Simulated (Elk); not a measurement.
**KF (Carobbiite): optical spectra by all-electron TDDFT kernels and BSE**

Can a cheap TDDFT kernel stand in for the Bethe-Salpeter equation in KF (Carobbiite)?

Calculated with Elk 11.2.3 (patched build); PBE with a scissors shift, linear response and BSE, all-electron APW+lo.

### Step 1. Set-up

It takes space group Fm-3m (No. 225, cubic). Conventional cell: a = 5.344 Å, b = 5.344 Å, c = 5.344 Å, α = 90.00°, β = 90.00°, γ = 90.00°. K has 6 F at 2.67 Å nearest. F has 6 K at 2.67 Å nearest. Farther neighbours and most contacts between anions are not listed.

The cell and positions come from the Crystallography Open Database and are kept as given unless a step says otherwise.

### Step 2. Ground state

The input, elk.in:

```
tasks
  0

xctype
  20

rgkmax
  8.5

gmaxvr
  18.0

lmaxapw
  10

lmaxo
  8

nxlo
  2

lorbcnd
  .true.

autolinengy
  .true.

tshift
  .false.

ngridk
  6 6 6

swidth
  0.0005

maxscl
  80

sppath
  './'

avec
  -0.0000000000 5.0490647461 5.0490647461
  5.0490647461 -0.0000000000 5.0490647461
  5.0490647461 5.0490647461 0.0000000000

atoms
  2
  'K.in'
  1
  0.0000000000 0.0000000000 0.0000000000
  'F.in'
  1
  0.5000000000 0.5000000000 0.5000000000
```

Launch:

```sh
$ OMP_NUM_THREADS=8 elk > log
```

Numbers of over 12 decimals in the logs are rounded to 6 here.

Log:

```text
┌─────────────────────────┐
│ Elk code version 11.2.3 │
└─────────────────────────┘

All units are atomic (Hartree, Bohr, etc.)

┌─────────────────────────────────────────────────┐
│ Ground-state run starting from atomic densities │
└─────────────────────────────────────────────────┘

Lattice vectors :
  -0.000000000       5.049064746       5.049064746
   5.049064746      -0.000000000       5.049064746
   5.049064746       5.049064746       0.000000000

Reciprocal lattice vectors :
 -0.6222127882      0.6222127882      0.6222127882
  0.6222127882     -0.6222127882      0.6222127882
  0.6222127882      0.6222127882     -0.6222127882

Unit cell volume      :    257.4321686
Brillouin zone volume :   0.9635556223

Muffin-tin inner radius fraction :   0.1000000000E-01

Nuclei treated as point charges

Species : 1 (K)
 parameters loaded from : K.in
 name : potassium
 nuclear charge    :   -19.00000000
 electronic charge :    19.00000000
 atomic mass :    71271.84090
 muffin-tin radius :    2.400000000
 number of radial points in muffin-tin :    993
 inner part over the whole radius :   0.9891652203E-02
 number on inner part of muffin-tin    :    697
 approximate nuclear radius :   0.6514746337E-04
 number of mesh points to nuclear radius :    319
 atomic positions (lattice), magnetic fields (Cartesian) :
  1 :   0.00000000  0.00000000  0.00000000    0.00000000  0.00000000  0.00000000

Species : 2 (F)
 parameters loaded from : F.in
 name : fluorine
 nuclear charge    :   -9.000000000
 electronic charge :    9.000000000
 atomic mass :    34631.97045
 muffin-tin radius :    2.000000000
 number of radial points in muffin-tin :    593
 inner part over the whole radius :   0.9949055222E-02
 number on inner part of muffin-tin    :    410
 approximate nuclear radius :   0.5278478738E-04
 number of mesh points to nuclear radius :    175
 atomic positions (lattice), magnetic fields (Cartesian) :
  1 :   0.50000000  0.50000000  0.50000000    0.00000000  0.00000000  0.00000000

Total number of atoms per unit cell :    2
Total muffin-tin volume :    91.41615743
 ratio of muffin-tin to unit cell volume :   0.3551077471

Spin treatment :
 spin-unpolarised

Number of Bravais lattice symmetries :   48
Number of crystal symmetries         :   48
Crystal has inversion symmetry
Real symmetric eigensolver will be used

k-point grid :      6     6     6
k-point offset :    0.000000000       0.000000000       0.000000000
k-point set is reduced with full crystal symmetry group
Total number of k-points :       16

Muffin-tin radius times maximum |G+k| :    8.500000000
 using average radius
Maximum |G+k| for APW functions       :    3.863636364
Maximum (1/2)|G+k|²                   :    7.463842975
Maximum |G| for potential and density :    18.00000000
Constant for pseudocharge density :   11
 order of it for each species :   18  18
[...]
│ Loop number : 1 │
└─────────────────┘

Energies :
 Fermi                       :    -0.244126
 sum of occupied eigenvalues :     -401.08500695276
 electron kinetic            :      707.76044721422
 core electron kinetic       :      646.00142344888
 Coulomb                     :     -1365.8740016600
 Coulomb potential           :     -1047.0791562066
 nuclear-nuclear             :     -118.79416307924
 electron-nuclear            :     -1450.1030557465
 Hartree                     :      203.02321716570
 Madelung                    :     -842.33442355671
 xc potential                :     -61.766297960349
 exchange                    :     -43.107043708006
 correlation                 :     -1.069890
 electron entropic           :    -0.11690735936295E-11
 total energy                :     -702.29048804796

Difference between fixed linearisation and Fermi energies (dlefe) :  -0.1174124021

Density of states at Fermi energy :   0.1999593878E-06
 (states/Hartree/unit cell)

Estimated indirect band gap :   0.3111455778
 from k-point 13 to k-point 1
Estimated direct band gap   :   0.3133326460
 at k-point 1

Charges :
 core                        :    12.00000000
 valence                     :    16.00000000
 interstitial                :    1.211817828
 muffin-tins (core leakage)
  species : 1 (K)
   atom 1                    :    17.52259940     ( -0.1019249982E-06)
  species : 2 (F)
   atom 1                    :    9.265582771     ( -0.2954248592E-06)
 total in muffin-tins        :    26.78818217
 total calculated charge     :    27.99998211
 total charge                :    28.00000000
 error                       :   0.1789216600E-04

[... loops left out ...]

┌──────────────────┐
│ Loop number : 15 │
└──────────────────┘

Energies :
 Fermi                       :    -0.28198015276707E-01
 sum of occupied eigenvalues :     -397.43714035146
 electron kinetic            :      706.17693419602
 core electron kinetic       :      645.79337391159
 Coulomb                     :     -1364.3915638580
 Coulomb potential           :     -1046.8536348434
 nuclear-nuclear             :     -118.79416307924
 electron-nuclear            :     -1447.2672777843
 Hartree                     :      201.66987700560
 Madelung                    :     -840.96474643629
 xc potential                :     -56.760439704087
 exchange                    :     -42.855525177905
 correlation                 :     -1.067683
 electron entropic           :    -0.10971934091761E-11
 total energy                :     -702.13783831118

Difference between fixed linearisation and Fermi energies (dlefe) :  -0.1904261741

Density of states at Fermi energy :   0.1999641097E-06
 (states/Hartree/unit cell)

Estimated indirect band gap :   0.2272067484
 from k-point 1 to k-point 1
Estimated direct band gap   :   0.2272067484
 at k-point 1

Charges :
 core                        :    12.00000000
 valence                     :    16.00000000
 interstitial                :    1.373949116
 muffin-tins (core leakage)
  species : 1 (K)
   atom 1                    :    17.61938489     ( -0.1015327662E-06)
  species : 2 (F)
   atom 1                    :    9.006665997     ( -0.2954230593E-06)
 total in muffin-tins        :    26.62605088
 total calculated charge     :    27.99998256
 total charge                :    28.00000000
 error                       :   0.1744218048E-04

┌──────────────────────────────┐
│ Self-consistent loop stopped │
└──────────────────────────────┘

Wrote STATE.OUT
```

Run time: 6.7 s. Hardware: 8 threads of Arm Neoverse V1, shared host; peak memory 0.2 GiB.

Gap 6.18 eV, least direct gap 6.18 eV on this mesh.

### Step 3. TB09 potential

The TB09 potential is fitted to give wider gaps than a GGA at the cost of a density functional; the difference of the two least direct gaps sets the scissors shift.

Changes to elk.in since step 2:

```diff
@@ -4,3 +4,3 @@
 xctype
-  20
+  100 208 12
 
@@ -18,9 +18,3 @@
 
-nxlo
-  2
-
 lorbcnd
-  .true.
-
-autolinengy
   .true.
@@ -37,3 +31,12 @@
 maxscl
-  80
+  35
+
+mixtype
+  3
+
+epspot
+  1.e-5
+
+epsengy
+  1.0
```

Launch:

```sh
$ OMP_NUM_THREADS=8 elk > log
```

Log:

```text
┌─────────────────────────┐
│ Elk code version 11.2.3 │
└─────────────────────────┘

All units are atomic (Hartree, Bohr, etc.)

┌─────────────────────────────────────────────────┐
│ Ground-state run starting from atomic densities │
└─────────────────────────────────────────────────┘

Lattice vectors :
  -0.000000000       5.049064746       5.049064746
   5.049064746      -0.000000000       5.049064746
   5.049064746       5.049064746       0.000000000

Reciprocal lattice vectors :
 -0.6222127882      0.6222127882      0.6222127882
[...]
valence                     :    16.00000000
 interstitial                :    1.035548193
 muffin-tins (core leakage)
  species : 1 (K)
   atom 1                    :    17.71889403     ( -0.1097725004E-06)
  species : 2 (F)
   atom 1                    :    9.245557779     ( -0.2954295293E-06)
 total in muffin-tins        :    26.96445181
 total calculated charge     :    27.99998080
 total charge                :    28.00000000
 error                       :   0.1919600681E-04

Tran-Blaha '09 constant c :    1.534212699

┌──────────────────────────────┐
│ Self-consistent loop stopped │
└──────────────────────────────┘

Wrote STATE.OUT
[key lines of the parts left out:]
total energy                :     -657.68110913748
```

The job ended after 22 s (8 threads; peak memory 0.22 GiB).

Gap 10.29 eV, least direct gap 10.29 eV on this mesh. The potential's own target was not met, but the gap had settled. The shift taken is 4.107 eV.

### Step 4. Shifted mesh for spectra

Spectra converge faster on a mesh shifted off the symmetry points, so the states are solved again there.

Changes to elk.in since step 3:

```diff
@@ -4,3 +4,3 @@
 xctype
-  100 208 12
+  20
 
@@ -18,3 +18,9 @@
 
+nxlo
+  2
+
 lorbcnd
+  .true.
+
+autolinengy
   .true.
@@ -25,3 +31,3 @@
 ngridk
-  6 6 6
+  4 4 4
 
@@ -31,12 +37,9 @@
 maxscl
-  35
+  80
 
-mixtype
-  3
+vkloff
+  0.05 0.15 0.25
 
-epspot
-  1.e-5
-
-epsengy
-  1.0
+nempty
+  10
```

Launch:

```sh
$ OMP_NUM_THREADS=8 elk > log
```

Log:

```text
┌─────────────────────────┐
│ Elk code version 11.2.3 │
└─────────────────────────┘

All units are atomic (Hartree, Bohr, etc.)

┌─────────────────────────────────────────────────┐
│ Ground-state run starting from atomic densities │
└─────────────────────────────────────────────────┘

Lattice vectors :
  -0.000000000       5.049064746       5.049064746
   5.049064746      -0.000000000       5.049064746
   5.049064746       5.049064746       0.000000000

Reciprocal lattice vectors :
 -0.6222127882      0.6222127882      0.6222127882
[...]
Charges :
 core                        :    12.00000000
 valence                     :    16.00000000
 interstitial                :    1.373942562
 muffin-tins (core leakage)
  species : 1 (K)
   atom 1                    :    17.61938508     ( -0.1015326703E-06)
  species : 2 (F)
   atom 1                    :    9.006672357     ( -0.2954230127E-06)
 total in muffin-tins        :    26.62605744
 total calculated charge     :    27.99998555
 total charge                :    28.00000000
 error                       :   0.1444641517E-04

┌──────────────────────────────┐
│ Self-consistent loop stopped │
└──────────────────────────────┘

Wrote STATE.OUT
[key lines of the parts left out:]
total energy                :     -702.13783507136
```

Run time: 13 s. Hardware: 8 threads; peak memory 0.21 GiB; 75 s of CPU time.

Gap 6.27 eV, least direct gap 6.27 eV on this mesh.

### Step 5. Independent particles

The simplest spectrum: a sum over transitions, no local fields.

Changes to elk.in since step 4:

```diff
@@ -1,3 +1,4 @@
 tasks
-  0
+  120
+  121
 
@@ -33,8 +34,2 @@
 
-swidth
-  0.0005
-
-maxscl
-  80
-
 vkloff
@@ -44,2 +39,20 @@
   10
+
+swidth
+  0.00551
+
+scissor
+  0.15095
+
+gmaxrf
+  2.5
+
+wplot
+  385 100 0
+  0.0 0.7089
+
+optcomp
+  1 1
+  2 2
+  3 3
```

Launch:

```sh
$ OMP_NUM_THREADS=8 elk > log
```

Log:

```text
┌─────────────────────────────────┐
│ Elk code version 11.2.3 started │
└─────────────────────────────────┘

Info(readinput): the functional depends on the density's gradient
 muffin-tin radial points multiplied by    2.00000
 (not where nrmtscf is given)

┌────────────────────┐
│ Current task : 120 │
└────────────────────┘

Info(genpmat): 1 of 64 k-points
Info(genpmat): 2 of 64 k-points
[... further progress lines ...]

Info(writepmat):
 momentum matrix elements written to file PMAT.OUT

┌────────────────────┐
│ Current task : 121 │
└────────────────────┘
Info(dielectric): 1 of 64 k-points
Info(dielectric): 2 of 64 k-points
[... further progress lines ...]

Info(dielectric):
 dielectric tensor written to EPSILON_ij.OUT
 optical conductivity written to SIGMA_ij.OUT
 for components
  i = 1, j = 1
  i = 2, j = 2
  i = 3, j = 3

┌──────────────────┐
│ Elk code stopped │
└──────────────────┘
```

Wall time 1.2 s (8 threads); peak memory 0.13 GiB; 4.6 s of CPU time.

ε(0) = 1.83, tallest peak 1.87 at 14.38 eV.

### Step 6. RPA with local fields

Local fields come in through the Hartree kernel.

Changes to elk.in since step 5:

```diff
@@ -1,4 +1,3 @@
 tasks
-  120
-  121
+  320
 
@@ -47,3 +46,3 @@
 gmaxrf
-  2.5
+  1.5
 
@@ -57,2 +56,5 @@
   3 3
+
+fxctype
+  1
```

Launch:

```sh
$ OMP_NUM_THREADS=8 elk > log
```

Log:

```text
┌─────────────────────────────────┐
│ Elk code version 11.2.3 started │
└─────────────────────────────────┘

Info(readinput): the functional depends on the density's gradient
 muffin-tin radial points multiplied by    2.00000
 (not where nrmtscf is given)

┌────────────────────┐
│ Current task : 320 │
└────────────────────┘
Info(tddftlr): 1 of 64 k-points
Info(tddftlr): 2 of 64 k-points
[... further progress lines ...]

Info(tddftlr):
 Dielectric tensor written to EPSILON_TDDFT_ij.OUT
 Inverse written to EPSINV_TDDFT_ij.OUT
 Macroscopic part written to EPSM_TDDFT_ij.OUT
 for components
  i = 1, j = 1
  i = 2, j = 2
  i = 3, j = 3

 Faraday angle parameters Δδ and Δβ written to FARADAY.OUT
 MOKE Kerr angle written to KERR_TDDFT.OUT
 Magnetic linear dichroism (MLD) spectrum written to MLD.OUT

 Note that the q-vector is zero and therefore the head of the
 tensor is a 3 × 3 matrix and the wings are 3 × ngrf matrices

┌──────────────────┐
│ Elk code stopped │
└──────────────────┘
```

It took 2 s on 8 threads; peak memory 0.15 GiB; 13 s of CPU time.

ε(0) = 1.73, tallest peak 1.76 at 14.48 eV.

### Step 7. Bootstrap kernel

The bootstrap kernel is long-ranged and tied to the screening, and can bind an exciton.

Changes to elk.in since step 6:

```diff
@@ -58,3 +58,3 @@
 fxctype
-  1
+  210
```

Launch:

```sh
$ OMP_NUM_THREADS=8 elk > log
```

Log:

```text
┌─────────────────────────────────┐
│ Elk code version 11.2.3 started │
└─────────────────────────────────┘

Info(readinput): the functional depends on the density's gradient
 muffin-tin radial points multiplied by    2.00000
 (not where nrmtscf is given)

┌────────────────────┐
│ Current task : 320 │
└────────────────────┘
Info(tddftlr): 1 of 64 k-points
Info(tddftlr): 2 of 64 k-points
[... further progress lines ...]
Info(tddftlr): done 10 bootstrap iterations
 head of matrix v⁻¹⸍² f_xc v⁻¹⸍² :   0.3743239391
  multiplied by -4π gives α :   -4.703893349
Info(tddftlr): done 20 bootstrap iterations
 head of matrix v⁻¹⸍² f_xc v⁻¹⸍² :   0.3735133411
  multiplied by -4π gives α :   -4.693707073

Info(tddftlr):
 Dielectric tensor written to EPSILON_TDDFT_ij.OUT
 Inverse written to EPSINV_TDDFT_ij.OUT
 Macroscopic part written to EPSM_TDDFT_ij.OUT
 for components
  i = 1, j = 1
  i = 2, j = 2
  i = 3, j = 3

 Faraday angle parameters Δδ and Δβ written to FARADAY.OUT
 MOKE Kerr angle written to KERR_TDDFT.OUT
 Magnetic linear dichroism (MLD) spectrum written to MLD.OUT

 Note that the q-vector is zero and therefore the head of the
 tensor is a 3 × 3 matrix and the wings are 3 × ngrf matrices

┌──────────────────┐
│ Elk code stopped │
└──────────────────┘
```

Elapsed: 2.2 s, on 8 threads; peak memory 0.14 GiB; 13 s of CPU time.

ε(0) = 2.15, tallest peak 6.13 at 11.42 eV.

### Step 8. Adiabatic LDA kernel

A local kernel lacks the 1/q² term that binds excitons in a solid.

Changes to elk.in since step 7:

```diff
@@ -58,3 +58,3 @@
 fxctype
-  210
+  3
```

Launch:

```sh
$ OMP_NUM_THREADS=8 elk > log
```

Log:

```text
┌─────────────────────────────────┐
│ Elk code version 11.2.3 started │
└─────────────────────────────────┘

Info(readinput): the functional depends on the density's gradient
 muffin-tin radial points multiplied by    2.00000
 (not where nrmtscf is given)

┌────────────────────┐
│ Current task : 320 │
└────────────────────┘
Info(tddftlr): 1 of 64 k-points
Info(tddftlr): 3 of 64 k-points
[... further progress lines ...]

Info(tddftlr):
 Dielectric tensor written to EPSILON_TDDFT_ij.OUT
 Inverse written to EPSINV_TDDFT_ij.OUT
 Macroscopic part written to EPSM_TDDFT_ij.OUT
 for components
  i = 1, j = 1
  i = 2, j = 2
  i = 3, j = 3

 Faraday angle parameters Δδ and Δβ written to FARADAY.OUT
 MOKE Kerr angle written to KERR_TDDFT.OUT
 Magnetic linear dichroism (MLD) spectrum written to MLD.OUT

 Note that the q-vector is zero and therefore the head of the
 tensor is a 3 × 3 matrix and the wings are 3 × ngrf matrices

┌──────────────────┐
│ Elk code stopped │
└──────────────────┘
```

The job ended after 3.3 s (8 threads; peak memory 0.14 GiB).

ε(0) = 1.82, tallest peak 1.96 at 14.38 eV.

### Step 9. Inverse dielectric matrix

The static inverse dielectric matrix screens the electron-hole attraction in the next steps.

Changes to elk.in since step 8:

```diff
@@ -1,3 +1,3 @@
 tasks
-  320
+  180
 
@@ -46,3 +46,3 @@
 gmaxrf
-  1.5
+  2.5
 
@@ -56,5 +56,2 @@
   3 3
-
-fxctype
-  3
```

Launch:

```sh
$ OMP_NUM_THREADS=8 elk > log
```

Log:

```text
┌─────────────────────────────────┐
│ Elk code version 11.2.3 started │
└─────────────────────────────────┘

Info(readinput): the functional depends on the density's gradient
 muffin-tin radial points multiplied by    2.00000
 (not where nrmtscf is given)

┌────────────────────┐
│ Current task : 180 │
└────────────────────┘

Info(epsinv): 1 of 8 q-points
Info(epsinv): 2 of 8 q-points
[... further progress lines ...]

Info(writeepsinv):
 inverse RPA dielectric function, ϵ⁻¹(G,G',q,w), written to EPSINV.OUT

┌──────────────────┐
│ Elk code stopped │
└──────────────────┘
```

Run time: 18 s. Hardware: 8 threads; peak memory 0.15 GiB; 2.2 min of CPU time.

### Step 10. BSE

Light makes an electron and a hole together. The Bethe-Salpeter equation adds their screened attraction and their exchange, in a window of bands around the gap.

Changes to elk.in since step 9:

```diff
@@ -1,3 +1,5 @@
 tasks
-  180
+  185
+  186
+  187
 
@@ -57,2 +59,8 @@
 
+nvbse
+  3
+
+ncbse
+  3
+
 sppath
```

Launch:

```sh
$ OMP_NUM_THREADS=8 elk > log
```

Log:

```text
┌─────────────────────────────────┐
│ Elk code version 11.2.3 started │
└─────────────────────────────────┘

Info(readinput): the functional depends on the density's gradient
 muffin-tin radial points multiplied by    2.00000
 (not where nrmtscf is given)

┌────────────────────┐
│ Current task : 185 │
└────────────────────┘

Info(writehmlbse): setting up BSE Hamiltonian matrix
Info(hmlxbse): 1 of 64 k-points
Info(hmlxbse): 3 of 64 k-points
[... further progress lines ...]

Info(writehmlbse): BSE Hamiltonian matrix written to HMLBSE.OUT

┌────────────────────┐
│ Current task : 186 │
└────────────────────┘
Info(writeevbse): diagonalising the BSE Hamiltonian matrix

Info(writeevbse):
 BSE eigenvectors and eigenvalues written to EVBSE.OUT
 BSE eigenvalues written to EIGVAL_BSE.OUT

┌────────────────────┐
│ Current task : 187 │
└────────────────────┘

Info(dielectric_bse):
 dielectric tensor written to EPSILON_BSE_ij.OUT
 for components
  i = 1, j = 1
  i = 2, j = 2
  i = 3, j = 3

┌──────────────────┐
│ Elk code stopped │
└──────────────────┘
```

Run time: 18 s. Hardware: 8 threads; peak memory 0.17 GiB.

ε(0) = 1.36, tallest peak 4.01 at 8.37 eV; lowest state 8.338 eV.

The ε₂, BSE has structure finer than the step of the table below, so its rows give means over 0.5 eV, whole bins alone (the curve runs from 0 to 19.2 eV). Peaks (eV: height): 8.37: 4.01, 9.42: 1.61, 10.27: 2.35.

Broadening 0.15 eV; scissors 4.11 eV from TB09; shifted mesh; transition window only; mean of xx, yy and zz. Limits: finite bands, cutoff and mesh; coarse k mesh; exciton not shown settled in the k mesh. ε₂, BSE against photon energy; means over each step:

photon energy (eV), ε₂, BSE and a bar:
```
      0.5       0.00 
      1.0       0.00 
      1.5       0.00 
      2.0       0.00 
      2.5       0.00 
      3.0       0.00 
      3.5       0.01 
      4.0       0.01 
      4.5       0.01 
      5.0       0.01 
      5.5       0.02 
      6.0       0.02 
      6.5       0.04 
      7.0       0.07 #
      7.5       0.16 ##
      8.0       0.98 #############
      8.5       2.21 ##############################
      9.0       0.52 #######
      9.5       1.08 ###############
     10.0       1.11 ###############
     10.5       1.26 #################
     11.0       0.62 ########
     11.5       0.74 ##########
     12.0       0.62 ########
     12.5       0.50 #######
     13.0       0.30 ####
     13.5       0.25 ###
     14.0       0.23 ###
     14.5       0.20 ###
     15.0       0.09 #
     15.5       0.03 
     16.0       0.02 
     16.5       0.01 
     17.0       0.01 
     17.5       0.01 
     18.0       0.01 
     18.5       0.00
```

[end of part 1 of 2]

[Paths, hosts, dates, memory and timing lines, banners, echoed tables and standing remarks are left out of the program output.]

[Logs are printed without paths, hosts, clocks, repeated set-up lines and the standing remarks that a program may print on its own settings, such as how far it seeks lower states.]

[Runs of the session that timed out or met a known fault of the program may be left out.]

[Hosts, paths, dates, database ids (printed as entryN), source tags and the programs' standing remarks are cut or masked in the printed files.]
